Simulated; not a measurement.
# CaSnO3 (R-3): the dielectric response by several routes, part 2 of 2

How strongly does CaSnO3 (R-3) screen? Routes: perturbation theory, a sum over states and the RPA step of G0W0.

Linear response on LDA, plane waves, PAW. Known limits of the many-body steps: not at the basis limit; no spin-orbit coupling.

So far. Step 2 (Response to a homogeneous field): One over ε∞ averages 0.27, near the quarter of exact exchange in PBE0. Step 3 (Independent-particle spectrum): The sum gives ε∞ = 4.08 and 3.82 without local fields.

## Step 3: Independent-particle spectrum (continued)

Level of this step: independent-particle optics on LDA, plane waves, PAW.

Independent particles, no local fields, Gaussian width 0.2 eV. Table of loss function by photon energy; read off at these points:

| photon energy (eV) | xx=yy | zz |
| --- | --- | --- |
| 3.00 | 0 | 0 |
| 3.50 | 0.00231 | 0.00277 |
| 4.00 | 0.0198 | 0.0270 |
| 4.50 | 0.0367 | 0.0408 |
| 5.00 | 0.0452 | 0.0509 |
| 5.50 | 0.0587 | 0.0604 |
| 6.00 | 0.0607 | 0.0729 |
| 6.50 | 0.0728 | 0.0691 |
| 7.00 | 0.118 | 0.130 |
| 7.50 | 0.158 | 0.136 |
| 8.00 | 0.151 | 0.163 |
| 8.50 | 0.174 | 0.207 |
| 9.00 | 0.198 | 0.218 |
| 9.50 | 0.223 | 0.241 |
| 10.00 | 0.275 | 0.294 |
| 10.50 | 0.387 | 0.322 |
| 11.00 | 0.441 | 0.322 |
| 11.40 | 0.449 | 0.382 |
| 11.50 | 0.448 | 0.385 |
| 12.00 | 0.414 | 0.357 |
| 12.50 | 0.369 | 0.301 |
| 13.00 | 0.390 | 0.304 |
| 13.50 | 0.493 | 0.453 |
| 13.80 | 0.532 | 0.569 |
| 14.00 | 0.493 | 0.622 |
| 14.50 | 0.431 | 0.547 |
| 15.00 | 0.450 | 0.513 |
| 15.50 | 0.596 | 0.542 |
| 16.00 | 0.765 | 0.639 |
| 16.50 | 0.804 | 0.558 |
| 17.00 | 0.886 | 0.544 |
| 17.10 | 0.889 | 0.523 |
| 17.50 | 0.776 | 0.574 |
| 18.00 | 0.724 | 0.723 |
| 18.50 | 0.618 | 0.723 |
| 19.00 | 0.753 | 0.856 |
| 19.30 | 0.827 | 0.992 |
| 19.50 | 0.835 | 0.925 |
| 19.80 | 0.863 | 0.793 |
| 20.00 | 0.843 | 0.732 |
| 20.50 | 0.727 | 0.693 |
| 21.00 | 0.781 | 0.704 |
| 21.50 | 0.642 | 0.602 |
| 22.00 | 0.582 | 0.485 |
| 22.50 | 0.510 | 0.465 |
| 23.00 | 0.442 | 0.462 |
| 23.50 | 0.322 | 0.371 |
| 24.00 | 0.277 | 0.249 |
| 24.50 | 0.238 | 0.227 |
| 25.00 | 0.327 | 0.357 |

## Step 4: RPA screening from the G0W0 run

G0W0 replaces the xc potential by the self-energy, built once from these orbitals. Only a window of levels is corrected, while the sums run over the empty bands that the input names.

This step: G0W0 on LDA, plane waves, PAW.

Input file input.yaml:

```yaml
crystal:
  lattice:
    - [2.7435189152, 1.5839713842, 5.0955018022]
    - [-2.7435189152, 1.5839713842, 5.0955018022]
    - [0.0, -3.1679427685, 5.0955018022]
  atoms:
    - { symbol: Ca, position: [0.633, 0.633, 0.633] }
    - { symbol: Ca, position: [0.367, 0.367, 0.367] }
    - { symbol: Sn, position: [0.8447, 0.8447, 0.8447] }
    - { symbol: Sn, position: [0.1553, 0.1553, 0.1553] }
    - { symbol: O, position: [0.8, 0.04, 0.447] }
    - { symbol: O, position: [0.04, 0.447, 0.8] }
    - { symbol: O, position: [0.447, 0.8, 0.04] }
    - { symbol: O, position: [0.2, 0.96, 0.553] }
    - { symbol: O, position: [0.96, 0.553, 0.2] }
    - { symbol: O, position: [0.553, 0.2, 0.96] }
kpoints:
  mp_grid: { grid: [4, 4, 4] }
hamiltonian:
  xc: lda
scf:
  occupations: { method: fixed }
gw:
  n_empty_bands: 853
  ecut_chi: 200.0
  qp_bands: [v3, c3]
  qp_kpoints: band_edges
  screening: { model: contour_deformation }
```

Command:

```bash
dft run input.yaml --threads 3 --pin off --max-ram 64512MiB --backend cuda --events-out ev --progress --plain --runs-dir out --devices 1 --max-vram 24GiB  # rebuilt from the run's record
```

Numbers of over 12 decimals in the logs are rounded to 6 here.

The program printed:

```text
GPUs: using 1 of 1 available (devices: 1).
[...]
GPU FFT provider: cuFFT
GPU libraries: cuBLAS 13.8.2, cuFFT 12.4.0, cuSOLVER 12.3.4
Crystal: 10 atoms, lattice volume = 132.860 Å³
Basis set: ecut = 420 eV, 2579 PW (Γ)
Bands: 52, of which v1, the nominal top of the filled ones, is band 42 counted from 1 (41 counted from 0)
Symmetry: 6 space group operations
[...]
k-points: 14 of 64
[...]
1    41      7.1306   -25.8931     4.2582   -20.6620  0.7571     6.1446     6.1577  root
[...]
13    42      7.1512   -26.3075     4.2190   -21.1229  0.7581     6.1730     6.1856  root
    13    43     12.0188   -13.6685    -3.9625   -18.8346  0.8108    13.2335    13.2222  root
    13    44     13.7407   -10.6704    -4.0812   -15.8761  0.8129    14.8778    14.8652  root
    13    45     14.2604    -8.4317    -5.3539   -15.9282  0.8064    16.4730    16.4030  root
[key lines of the parts left out:]
SCF converged after 7 iterations
Free energy (F): -18643.899010 eV
Fermi energy:    7.351563 eV
```

The job ended after 86 s (1 × NVIDIA H100 80GB HBM3 (shared by 3 runs) with 3 threads of AMD EPYC 7R13 (Zen 3), shared host; peak memory 3.5 GiB; 2.8 min of CPU time).

Numbers from this step:

```
bands summed                                 : 895
RPA ε∞ on this mesh (eigenvalues)            : 3.399, 3.782, 3.782
plane waves in the screening matrix          : 851
G0W0 gap on the mesh                         : 5.184 eV
k of the valence top                         : 0, 0.25, 0.25
k of the conduction bottom                   : 0, 0, 0
starting gap on the mesh                     : 3.268 eV
least direct G0W0 gap on the computed points : 5.495 eV
```

The gap on the mesh goes from 3.27 eV to 5.18 eV, a correction of +1.92 eV. Between the two edge states, bare exchange in place of the xc potential would open the gap by 9.77 eV, and correlation takes back 7.87 eV.

Mean over the mesh in bins of 0.25 1/Å. Static inverse dielectric function, diagonal against length of q+G:

| length of q+G (Å⁻¹) | static inverse dielectric function, diagonal |
| --- | --- |
| 0.34 | 0.294 |
| 0.53 | 0.324 |
| 0.75 | 0.361 |
| 0.98 | 0.411 |
| 1.25 | 0.473 |
| 1.50 | 0.532 |
| 1.76 | 0.588 |
| 2.01 | 0.640 |
| 2.25 | 0.685 |
| 2.50 | 0.726 |
| 2.74 | 0.761 |
| 2.99 | 0.793 |
| 3.25 | 0.820 |
| 3.50 | 0.843 |
| 3.76 | 0.863 |
| 4.00 | 0.880 |
| 4.26 | 0.894 |
| 4.50 | 0.907 |
| 4.75 | 0.919 |
| 5.00 | 0.929 |
| 5.25 | 0.938 |
| 5.51 | 0.947 |
| 5.76 | 0.954 |
| 6.01 | 0.961 |
| 6.25 | 0.967 |
| 6.50 | 0.972 |
| 6.75 | 0.976 |
| 7.00 | 0.980 |
| 7.19 | 0.982 |

## Step 5: The values together

Times are wall times on 1 × NVIDIA H100 80GB HBM3 (shared by 3 runs) with 3 threads of AMD EPYC 7R13 (Zen 3), shared host, good to a factor of about two.

| method | mesh | ε∞, low | middle | high | mean | time |
| --- | --- | --- | --- | --- | --- | --- |
| perturbation theory (local fields and xc kernel) | 6×6×6 | 3.52 | 3.91 | 3.91 | 3.78 | 1.9 min |
| sum over states (no local fields) | 6×6×6 | 3.82 | 4.08 | 4.08 | 3.99 | 79 s |
| RPA with local fields, on the GW mesh | 4×4×4 | 3.40 | 3.78 | 3.78 | 3.65 | 86 s |

## Step 6: Results

| Item | Value |
| --- | --- |
| perturbation theory (local fields and xc kernel) | 3.52, 3.91, 3.91 |
| sum over states (no local fields) | 3.82, 4.08, 4.08 |
| RPA with local fields, on the GW mesh | 3.40, 3.78, 3.78 |

In words: Mean Born effective charge: Ca1 2.48, Sn3 3.80, O5 -2.09 e. The ε₂ (xx=yy) has its highest peak at 6.9 eV. The most distinct maxima of the loss function (xx=yy) lie at 17.1 and 19.8 eV, the highest at 17.1 eV. The sum without local fields gives 3.99 in the mean against 3.78 by perturbation theory; local fields lower ε∞ and the xc kernel gives part of it back, though the sum also carries the error of its own mesh. The RPA values on the 4×4×4 mesh average 0.97 times those of perturbation theory (means 3.65 and 3.78). Without the xc kernel RPA should lie a little lower, as the mean does. LDA usually puts the gap too low, which tends to raise ε∞. Ions are clamped, so the lattice part of the static constant is not in these numbers.

[Paths, hosts, dates, memory and timing lines, banners, echoed tables and standing remarks are left out of the program output.]

[Logs are printed without paths, hosts, clocks, repeated set-up lines and the standing remarks that a program may print on its own settings, such as how far it seeks lower states.]

[Runs of the session that timed out or met a known fault of the program may be left out.]

[Cells called generated may have been cut or substituted from an entry of the Crystallography Open Database or the Materials Project.]

[Hosts, paths, dates, database ids (printed as entryN), source tags and the programs' standing remarks are cut or masked in the printed files.]
